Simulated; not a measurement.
# Phonon-limited resistivity of HfTe2 (P-3m1)

Question: is the lattice of HfTe2 (P-3m1) stable, and if so, what are its coupling constant and resistivity?

Method: DFT PBEsol, scalar-relativistic, plane waves, PAW; PAW set soft_1.

**1. Set-up**

Symmetry: P-3m1, No. 164, trigonal system. Conventional cell: a = 3.992 Å, b = 3.992 Å, c = 7.032 Å, α = 90.00°, β = 90.00°, γ = 120.00°. Nearest to Hf lie 6 Te at 2.89 Å. Nearest to Te lie 3 Hf at 2.89 Å. Farther neighbours and most contacts between anions are not listed.

**2. Relaxation**

Lattice constant and positions set the bands and the force constants, so the cell is relaxed first.

input.yaml

```yaml
crystal:
  lattice:
    - [3.9924001523, 0.0, 0.0]
    - [-1.9962000762, 3.457519954, 0.0]
    - [0.0, 0.0, 7.03236271]
  atoms:
    - { symbol: Hf, position: [0.0, 0.0, 0.0] }
    - { symbol: Te, position: [0.33333333, 0.66666667, 0.24730065] }
    - { symbol: Te, position: [0.66666667, 0.33333333, 0.75269935] }
kpoints:
  mp_grid: { grid: [9, 9, 4] }
hamiltonian:
  xc: pbesol
  pseudopotentials: { kind: paw, paw: { folder: soft_1 }, xc_functional: pbe }
scf:
  occupations: { method: gaussian, width: 0.1 }
output:
  forces: true
  stress: true
  eigenvalues: true
relax:
  adjacent_minimum: "off"
  f_tol: 0.005
  max_steps: 80
  cell: { stress_tol: 0.05 }
```

Run with:

```bash
dft run input.yaml --threads 4 --pin off --max-ram 12288MiB --backend cpu --events-out ev --progress --plain --runs-dir out
```

Numbers of over 12 decimals in the logs are rounded to 6 here.

The program printed:

```text
Engine: dft, aarch64-unknown-linux-gnu
Pseudopotentials: kind: paw
Pseudopotential: Hf, paw, valence charge 26, recommended cutoff 420 eV (normal), soft_1/Hf.paw
Pseudopotential: Te, paw, valence charge 16, recommended cutoff 420 eV (normal), soft_1/Te.paw
Functional definition: PBEsol
  exchange = pbesol_x
  correlation = pbesol_c
Crystal: 3 atoms, lattice volume = 97.073 Å³
Basis set: ecut = 420 eV, 1943 PW (Γ), exchange–correlation on 54×54×96 points (8 copies of the dense FFT grid, shifted against one another)
Bands: 35, of which v1, the nominal top of the filled ones, is band 29 counted from 1 (28 counted from 0)
Symmetry: 12 space group operations
Space group: P-3m1 (ITA 164), of the structure as read, at distance tolerance 4.6e-5 Å
k-points: 43 of 324
Non-local potential: Hf, projectors of the file, l = 0: 3, l = 1: 2, l = 2: 2, l = 3: 3
Non-local potential: Te, projectors of the file, l = 0: 2, l = 1: 2, l = 2: 2, l = 3: 1
PAW form: soft (Blöchl's): semilocal exchange-correlation on the pseudo side does not see the compensation charge
PAW frozen core: Hf, regenerated for the run's functional, and the local potential with it (the file was generated under x = pbe(κ = 0.804, μ = 0.219515), c = pbe(β = 0.066725))
PAW frozen core: Te, regenerated for the run's functional, and the local potential with it (the file was generated under x = pbe(κ = 0.804, μ = 0.219515), c = pbe(β = 0.066725))
PAW one-centre angular grid: Hf, 590 points (default); XC on 64 Gauss nodes
PAW one-centre angular grid: Te, 590 points (default); XC on 64 Gauss nodes
Initial density: superposition of atomic densities (chi_scale 0.1, normalization cell, long waves kept (reshape's long-wave potential 0.12 eV rms))
Initial wavefunctions: pseudopotential atomic-orbital guess
Functional: x = pbesol(κ = 0.804, μ = 0.123457), c = pbesol(β = 0.046)
SCF iter   1: F=—  HF=-29408.701893 eV  |F-HF|=—  |Δ(HF+E_count)|=         —  Δρ=8.89e-2  dr2=3.40e1  ethr=3.10e-3  ⟨swp⟩=6.3  Hψ=5895  notcnv=0
preconditioner: auto → LDOS  [metal: Δε(μ)=0.021 eV  Ē_g=12.741 eV  σ=0.100 eV  W_gap=0.11  n_scr=22 (ndim 8)  ℏωp=20.6 eV  f_vac=0.075  D(μ)=3.00/eV (n_scr^D=22)  β→1.0]
SCF iter   2: F=—  HF=-29404.885769 eV  |F-HF|=—  |Δ(HF+E_count)|=    3.82e0  Δρ=4.11e-2  dr2=1.94e0  ethr=3.10e-3  ⟨swp⟩=4.9  Hψ=3811  notcnv=0  defer=44
SCF iter   3: F=—  HF=-29404.578983 eV  |F-HF|=—  |Δ(HF+E_count)|=   3.07e-1  Δρ=1.35e-2  dr2=7.18e-1  ethr=3.10e-3  ⟨swp⟩=3.0  Hψ=3196  notcnv=0  defer=44
SCF iter   4: F=—  HF=-29404.395798 eV  |F-HF|=—  |Δ(HF+E_count)|=   1.83e-1  Δρ=6.44e-3  dr2=6.61e-2  ethr=1.24e-3  ⟨swp⟩=3.0  Hψ=2699  notcnv=0  defer=50
SCF iter   5: F=—  HF=-29404.372747 eV  |F-HF|=—  |Δ(HF+E_count)|=   2.31e-2  Δρ=2.31e-3  dr2=1.11e-2  ethr=1.14e-4  ⟨swp⟩=2.0  Hψ=2730  notcnv=0  defer=51
SCF iter   6: F=—  HF=-29404.371569 eV  |F-HF|=—  |Δ(HF+E_count)|=   1.18e-3  Δρ=6.24e-4  dr2=8.79e-4  ethr=1.91e-5  ⟨swp⟩=2.0  Hψ=1771  notcnv=0  defer=51
SCF iter   7: F=—  HF=-29404.371367 eV  |F-HF|=—  |Δ(HF+E_count)|=   2.01e-4  Δρ=1.90e-4  dr2=8.83e-5  ethr=1.51e-6  ⟨swp⟩=2.2  Hψ=2042  notcnv=0  defer=51
SCF iter   8: F=—  HF=-29404.371348 eV  |F-HF|=—  |Δ(HF+E_count)|=   1.99e-5  Δρ=5.34e-5  dr2=5.15e-6  ethr=1.52e-7  ⟨swp⟩=2.2  Hψ=2244  notcnv=0  defer=51
SCF iter   9: F=-29404.371347 eV  HF=-29404.371347 eV  |F-HF|=3.62e-8  |Δ(HF+E_count)|=   6.73e-7  Δρ=8.17e-6  dr2=5.48e-8  ethr=1.72e-10  ⟨swp⟩=12.4  Hψ=8992  notcnv=0
SCF 1 converged in 9 iterations: F = -29404.371347 eV  dr2 = 5.48e-8
  greatest PAW one-centre occupation: 0.998 electrons in one spin orbital (limit 2), on the Hf atom at site 0 (counted from 0), in its partial waves of l = 3
relax step   1: F+E_penalty+E_count = -29404.37134683 eV  Δ(F+E_penalty+E_count) = +0.000e0 eV  max|allowed force component| = 1.345e-2 eV/Å  Δτ_max = 0.0000 Å  P = -1.970 GPa  Ω = 97.073 Å³  (9 SCF iters, dr2 threshold 1.00e-7 eV, accepted)
Crystal: 3 atoms, lattice volume = 85.913 Å³
Basis set: ecut = 420 eV, 1667 PW (Γ), exchange–correlation on 54×54×96 points (8 copies of the dense FFT grid, shifted against one another)
Initial density: handed on by an earlier stage of this run
Initial wavefunctions: those handed on with the density
iter 1 solved again at ethr=2.93e-3 eV; its pass at ethr=3.10e-3 eV (dr2=1.70e0 eV) is discarded
SCF iter   1: F=—  HF=-29404.675960 eV  |F-HF|=—  |Δ(HF+E_count)|=         —  Δρ=1.91e-2  dr2=1.72e0  ethr=2.93e-3  ⟨swp⟩=1.0  Hψ=7828  notcnv=0
preconditioner: auto → LDOS  [metal: Δε(μ)=0.032 eV  Ē_g=11.658 eV  σ=0.100 eV  W_gap=0.18  n_scr=22 (ndim 8)  ℏωp=21.9 eV  f_vac=0.026  D(μ)=1.17/eV (n_scr^D=2)  β→1.0]
SCF iter   2: F=—  HF=-29404.743801 eV  |F-HF|=—  |Δ(HF+E_count)|=   6.78e-2  Δρ=2.04e-2  dr2=1.96e0  ethr=2.93e-3  ⟨swp⟩=4.0  Hψ=3567  notcnv=0  defer=4
SCF iter   3: F=—  HF=-29404.435442 eV  |F-HF|=—  |Δ(HF+E_count)|=   3.08e-1  Δρ=4.87e-3  dr2=9.96e-2  ethr=2.93e-3  ⟨swp⟩=2.9  Hψ=2099  notcnv=0  defer=44
SCF iter   4: F=—  HF=-29404.421611 eV  |F-HF|=—  |Δ(HF+E_count)|=   1.38e-2  Δρ=7.66e-4  dr2=2.39e-4  ethr=1.72e-4  ⟨swp⟩=2.0  Hψ=1916  notcnv=0  defer=47
SCF iter   5: F=—  HF=-29404.421850 eV  |F-HF|=—  |Δ(HF+E_count)|=   2.39e-4  Δρ=3.66e-4  dr2=1.14e-4  ethr=4.11e-7  ⟨swp⟩=2.9  Hψ=3126  notcnv=0  defer=46
SCF iter   6: F=—  HF=-29404.421734 eV  |F-HF|=—  |Δ(HF+E_count)|=   1.16e-4  Δρ=8.29e-5  dr2=4.01e-6  ethr=1.97e-7  ⟨swp⟩=2.0  Hψ=2696  notcnv=0  defer=46
SCF iter   7: F=—  HF=-29404.421734 eV  |F-HF|=—  |Δ(HF+E_count)|=   1.11e-7  Δρ=2.89e-5  dr2=8.75e-7  ethr=5.17e-10  ⟨swp⟩=12.0  Hψ=8626  notcnv=0
SCF iter   8: F=-29404.421734 eV  HF=-29404.421734 eV  |F-HF|=3.41e-9  |Δ(HF+E_count)|=   2.47e-8  Δρ=7.81e-6  dr2=2.49e-8  ethr=5.17e-10  ⟨swp⟩=5.1  Hψ=5651  notcnv=0
SCF 2 converged in 8 iterations: F = -29404.421734 eV  dr2 = 2.49e-8
relax step   2: F+E_penalty+E_count = -29404.42173361 eV  Δ(F+E_penalty+E_count) = -5.039e-2 eV  max|allowed force component| = 1.365e-1 eV/Å  Δτ_max = 0.1465 Å  P = +0.093 GPa  Ω = 85.913 Å³  energy of the carried Pulay correction = +2.517e-3 eV  (8 SCF iters, dr2 threshold 3.00e-7 eV, accepted)
Crystal: 3 atoms, lattice volume = 87.438 Å³
Basis set: ecut = 420 eV, 1703 PW (Γ), exchange–correlation on 54×54×96 points (8 copies of the dense FFT grid, shifted against one another)
iter 1 solved again at ethr=1.08e-4 eV; its pass at ethr=3.10e-3 eV (dr2=6.24e-2 eV) is discarded
SCF iter   1: F=—  HF=-29404.446246 eV  |F-HF|=—  |Δ(HF+E_count)|=         —  Δρ=3.83e-3  dr2=6.28e-2  ethr=1.08e-4  ⟨swp⟩=1.0  Hψ=8315  notcnv=0
preconditioner: auto → LDOS  [metal: Δε(μ)=0.008 eV  Ē_g=11.506 eV  σ=0.100 eV  W_gap=0.04  n_scr=22 (ndim 8)  ℏωp=21.8 eV  f_vac=0.042  D(μ)=1.30/eV (n_scr^D=2)  β→1.0]
SCF iter   2: F=—  HF=-29404.447707 eV  |F-HF|=—  |Δ(HF+E_count)|=   1.46e-3  Δρ=3.90e-3  dr2=6.63e-2  ethr=1.08e-4  ⟨swp⟩=2.4  Hψ=3005  notcnv=0
SCF iter   3: F=—  HF=-29404.436854 eV  |F-HF|=—  |Δ(HF+E_count)|=   1.09e-2  Δρ=6.06e-4  dr2=1.09e-3  ethr=1.08e-4  ⟨swp⟩=2.0  Hψ=1854  notcnv=0
SCF iter   4: F=—  HF=-29404.436746 eV  |F-HF|=—  |Δ(HF+E_count)|=   1.08e-4  Δρ=1.58e-4  dr2=1.10e-5  ethr=1.88e-6  ⟨swp⟩=3.0  Hψ=2744  notcnv=0
SCF iter   5: F=—  HF=-29404.436729 eV  |F-HF|=—  |Δ(HF+E_count)|=   1.79e-5  Δρ=7.22e-5  dr2=3.64e-6  ethr=1.90e-8  ⟨swp⟩=2.1  Hψ=2762  notcnv=0
SCF iter   6: F=-29404.436726 eV  HF=-29404.436726 eV  |F-HF|=3.46e-8  |Δ(HF+E_count)|=   2.48e-6  Δρ=2.47e-5  dr2=1.99e-7  ethr=5.17e-10  ⟨swp⟩=5.9  Hψ=8552  notcnv=0
SCF 3 converged in 6 iterations: F = -29404.436726 eV  dr2 = 1.99e-7
relax step   3: F+E_penalty+E_count = -29404.43672615 eV  Δ(F+E_penalty+E_count) = -1.499e-2 eV  max|allowed force component| = 1.134e-1 eV/Å  Δτ_max = 0.0336 Å  P = +0.337 GPa  Ω = 87.438 Å³  energy of the carried Pulay correction = +2.142e-3 eV  (6 SCF iters, dr2 threshold 3.00e-7 eV, accepted)
[...]
relax step   4: F+E_penalty+E_count = -29404.44462602 eV  Δ(F+E_penalty+E_count) = -7.900e-3 eV  max|allowed force component| = 3.436e-2 eV/Å  Δτ_max = 0.0342 Å  P = -0.008 GPa  Ω = 86.468 Å³  energy of the carried Pulay correction = +2.379e-3 eV  (6 SCF iters, dr2 threshold 3.00e-7 eV, accepted)
[...]
relax step   5: F+E_penalty+E_count = -29404.44510164 eV  Δ(F+E_penalty+E_count) = -4.756e-4 eV  max|allowed force component| = 3.136e-3 eV/Å  Δτ_max = 0.0153 Å  P = +0.049 GPa  Ω = 85.770 Å³  energy of the carried Pulay correction = +2.553e-3 eV  (6 SCF iters, dr2 threshold 7.38e-8 eV, accepted)
[...]
relax step   6: F+E_penalty+E_count = -29404.44485669 eV  Δ(F+E_penalty+E_count) = +2.450e-4 eV  max|allowed force component| = 4.475e-2 eV/Å  Δτ_max = 0.0016 Å  P = -0.219 GPa  Ω = 86.111 Å³  energy of the carried Pulay correction = +2.468e-3 eV  (6 SCF iters, dr2 threshold 5.44e-8 eV, rejected (line search))
[...]
relax step   7: F+E_penalty+E_count = -29404.44516820 eV  Δ(F+E_penalty+E_count) = -6.656e-5 eV  max|allowed force component| = 3.075e-4 eV/Å  Δτ_max = 0.0028 Å  P = +0.004 GPa  Ω = 85.917 Å³  energy of the carried Pulay correction = +2.516e-3 eV  (8 SCF iters, accepted)
Basis set: ecut = 420 eV, 1691 PW (Γ), exchange–correlation on 54×54×90 points (8 copies of the dense FFT grid, shifted against one another)
Initial wavefunctions: pseudopotential atomic-orbital guess (no wavefunctions were taken with the density)
iter 1 solved again at ethr=5.17e-7 eV; its pass at ethr=3.10e-3 eV (dr2=3.00e-4 eV) is discarded
SCF iter   1: F=—  HF=-29404.443106 eV  |F-HF|=—  |Δ(HF+E_count)|=         —  Δρ=1.13e-4  dr2=2.31e-6  ethr=5.17e-7  ⟨swp⟩=3.1  Hψ=9957  notcnv=0
preconditioner: auto → LDOS  [metal: Δε(μ)=0.050 eV  Ē_g=11.535 eV  σ=0.100 eV  W_gap=0.27  n_scr=22 (ndim 8)  ℏωp=21.9 eV  f_vac=0.026  D(μ)=1.14/eV (n_scr^D=2)  β→1.0]
SCF iter   2: F=—  HF=-29404.443117 eV  |F-HF|=—  |Δ(HF+E_count)|=   1.07e-5  Δρ=9.53e-5  dr2=5.92e-6  ethr=3.98e-9  ⟨swp⟩=3.0  Hψ=3233  notcnv=0
SCF iter   3: F=—  HF=-29404.443108 eV  |F-HF|=—  |Δ(HF+E_count)|=   9.45e-6  Δρ=3.22e-5  dr2=9.69e-7  ethr=3.98e-9  ⟨swp⟩=3.0  Hψ=3044  notcnv=0
SCF iter   4: F=—  HF=-29404.443107 eV  |F-HF|=—  |Δ(HF+E_count)|=   6.19e-7  Δρ=4.96e-6  dr2=3.89e-8  ethr=1.67e-9  ⟨swp⟩=2.0  Hψ=2748  notcnv=0
SCF iter   5: F=—  HF=-29404.443107 eV  |F-HF|=—  |Δ(HF+E_count)|=   1.49e-8  Δρ=1.23e-6  dr2=6.24e-10  ethr=6.70e-11  ⟨swp⟩=2.0  Hψ=2749  notcnv=0
SCF iter   6: F=—  HF=-29404.443107 eV  |F-HF|=—  |Δ(HF+E_count)|=  4.87e-10  Δρ=4.15e-7  dr2=1.34e-10  ethr=1.08e-12  ⟨swp⟩=2.0  Hψ=2707  notcnv=0
SCF iter   7: F=-29404.443107 eV  HF=-29404.443107 eV  |F-HF|=0.00e0  |Δ(HF+E_count)|=  2.55e-11  Δρ=3.62e-8  dr2=5.99e-13  ethr=1.00e-12  ⟨swp⟩=6.4  Hψ=7346  notcnv=0
SCF 8 converged in 7 iterations: F = -29404.443107 eV  dr2 = 5.99e-13
relax step   8: F+E_penalty+E_count = -29404.44310688 eV  Δ(F+E_penalty+E_count) = +2.061e-3 eV  max|allowed force component| = 5.283e-4 eV/Å  Δτ_max = 0.0000 Å  P = -0.008 GPa  Ω = 85.917 Å³  stress off target by 1.07e-2 GPa  SCF on the basis re-selected at this cell (its energy is not comparable with the rows above)  (7 SCF iters)
basis re-selected at this cell: Δ(F+E_penalty+E_count) = +2.061e-3 eV, ΔP = -0.012 GPa vs the last step (what re-selecting the basis moved, of the pressure what is left beyond the Pulay correction that the steps carried, after the strain that the cell walked since its last selection, with what the two solves' SCF thresholds leave and, on support functions, any second-order correction that the steps lacked; it is no measure of the basis error at this ecutwfc). The dense FFT grid was sized anew with the basis: this SCF ran on 27×27×45 points, the steps before it on 27×27×48, so part of this shift can come from that change (see relax.cell in the input reference). [rest of the remark cut]
SCF converged after 7 iterations
Free energy (F): -29404.443107 eV
Harris-Foulkes:  -29404.443107 eV  (|F-HF|=0.00e0)
Internal energy: -29404.437429 eV  (E = F + TS)
E sigma→0 (E₀):  -29404.440268 eV
Entropy (-TS):   -0.005678 eV (-1.893 meV/atom)
Fermi energy:    11.490292 eV
--- Per-component energies (eV) ---
  E_band       = -627.834322
  E_kinetic    = 752.793852
  E_local      = -11520.619910  (includes V_loc(G=0)·N_el)
  E_nonlocal   = 204.417015
  E_hartree    = 5625.295780
  E_xc         = -507.011614
  E_vxc        = -457.778251  (∫ρ·V_xc dr)
  E_paw        = -16765.336762  (= ΣΔE_a)
  E_vpaw       = -857.238875  (= ΣTr[D̂ρ^β])
  E_aug_tail   = 0.000272  (compensation charges beyond the density's cutoff)
  E_ewald      = -7195.976740
  E_core_change = 2.000679  (= ΣΔE_core)
  E_smearing   = -0.005678  (= −TS)
  E_closure    = 0.000000  (closes the sum)
  Σ components = -29404.443107   (vs F -29404.443107, Δ=0.00e0)
--- Forces (eV/Å), atoms counted from 1 ---
  atom   1  Hf     0.00000000     0.00000000     0.00000000
  atom   2  Te    -0.00000000     0.00000000     0.00052833
  atom   3  Te     0.00000000    -0.00000000    -0.00052833
  max |Σ_I F_I| component: 4.63e-18 eV/Å
--- Stress (GPa, compression-positive) ---
       -0.010668       0.000000       0.000000
        0.000000      -0.010668       0.000000
        0.000000       0.000000      -0.003098
  P = ⅓ Tr σ = -0.0081 GPa (-0.081 kbar)
--- Band table (eV; the first three rows and the last of 43) ---
  k-point 0: bands = [... 25 lower, 9.4551, 11.7893, 12.1098, 12.1098, 12.1952, 12.5105, 12.5105, 15.3699, ... 2 higher]
  k-point 1: bands = [... 25 lower, 9.5011, 10.2287, 11.9320, 11.9320, 12.4945, 12.4945, 12.8208, 15.7002, ... 2 higher]
  k-point 2: bands = [... 25 lower, 9.5510, 9.5510, 11.7673, 11.7673, 12.4770, 12.4770, 12.9693, 16.0634, ... 2 higher]
  k-point 42: bands = [... 25 lower, 7.3705, 8.3042, 9.5059, 9.5059, 13.2108, 13.2108, 13.2435, 16.2364, ... 2 higher]
--- Relaxed structure (7 steps of the walk, 6 accepted, 1 SCFs on fresh bases) ---
  F+E_penalty+E_count = -29404.44310688 eV   max|allowed force component| = 5.283e-4 eV/Å   (the final SCF, on the basis selected at the relaxed cell)
  cell:  # Å, volume = 85.9171 Å³
    - [3.880328, 2.805714030312259e-11, 6.7324008459505514e-18]
    - [-1.940164, 3.360463, -1.3464801691901058e-17]
    - [1.1858702247296291e-17, -2.0539874803805345e-17, 6.588889]
  atoms:
    - { symbol: Hf, position: [0, 0, 0] }
    - { symbol: Te, position: [0.333333, 0.666667, 0.269996] }
    - { symbol: Te, position: [0.666667, 0.333333, 0.730004] }
```

The job ended after 15 s (4 threads of Arm Neoverse V2, shared host; peak memory 0.5 GiB).

The steps of the relaxation:

```
step  energy less that of the first step (eV)  largest force component (eV/Å)  pressure (GPa)  volume (Å³)
   1                                   0.0000                          0.0135           -1.97        97.07
   2                                  -0.0504                          0.1365            0.09        85.91
   3                                  -0.0654                          0.1134            0.34        87.44
   4                                  -0.0733                          0.0344           -0.01        86.47
   5                                  -0.0738                          0.0031            0.05        85.77
   6                                  -0.0735                          0.0447           -0.22        86.11
   7                                  -0.0738                          0.0003            0.00        85.92
  8*                                  -0.0718                          0.0005           -0.01        85.92
```

Relaxation steps marked * repeat the geometry before them on a plane-wave basis chosen anew for their cell, so energy and pressure can jump there. Relaxation step 6 was tried and not accepted.

The run keeps the 12 symmetry operations that it works with, so distortions that break them were not tested.

```
conventional cell, symmetrised  before  after   change
                         a (Å)   3.992  3.880   -2.8 %
                         b (Å)   3.992  3.880   -2.8 %
                         c (Å)   7.032  6.589   -6.3 %
              volume (Å³/atom)   32.36  28.64  -11.5 %
```

The atoms that moved most (Å, as changes of fractional coordinates times the final cell):

```
atom     dx     dy      dz  length
 Te2  0.000  0.000   0.150   0.150
 Te3  0.000  0.000  -0.150   0.150
```

The relaxed structure:

```
Hf Te
1.0
     3.88033    0.00000    0.00000
    -1.94016    3.36046    0.00000
     0.00000    0.00000    6.58889
Hf Te
1 2
Direct
  0.00000 0.00000 0.00000
  0.33333 0.66667 0.27000
  0.66667 0.33333 0.73000
```

This step gave:

```yaml
pressure: -0.008144 GPa
volume_per_atom: 28.64 Å³/atom
metallic_on_mesh: yes
gap_on_the_k_mesh: 0 eV
```

The largest force is now 5.3e-4 eV/Å and the largest stress component 0.011 GPa.

[end of part 1 of 6]

[Logs are printed without paths, hosts, clocks, repeated set-up lines and the standing remarks that a program may print on its own settings, such as how far it seeks lower states.]

[Hosts, paths, dates, database ids (printed as entryN), source tags and the programs' standing remarks are cut or masked in the printed files.]
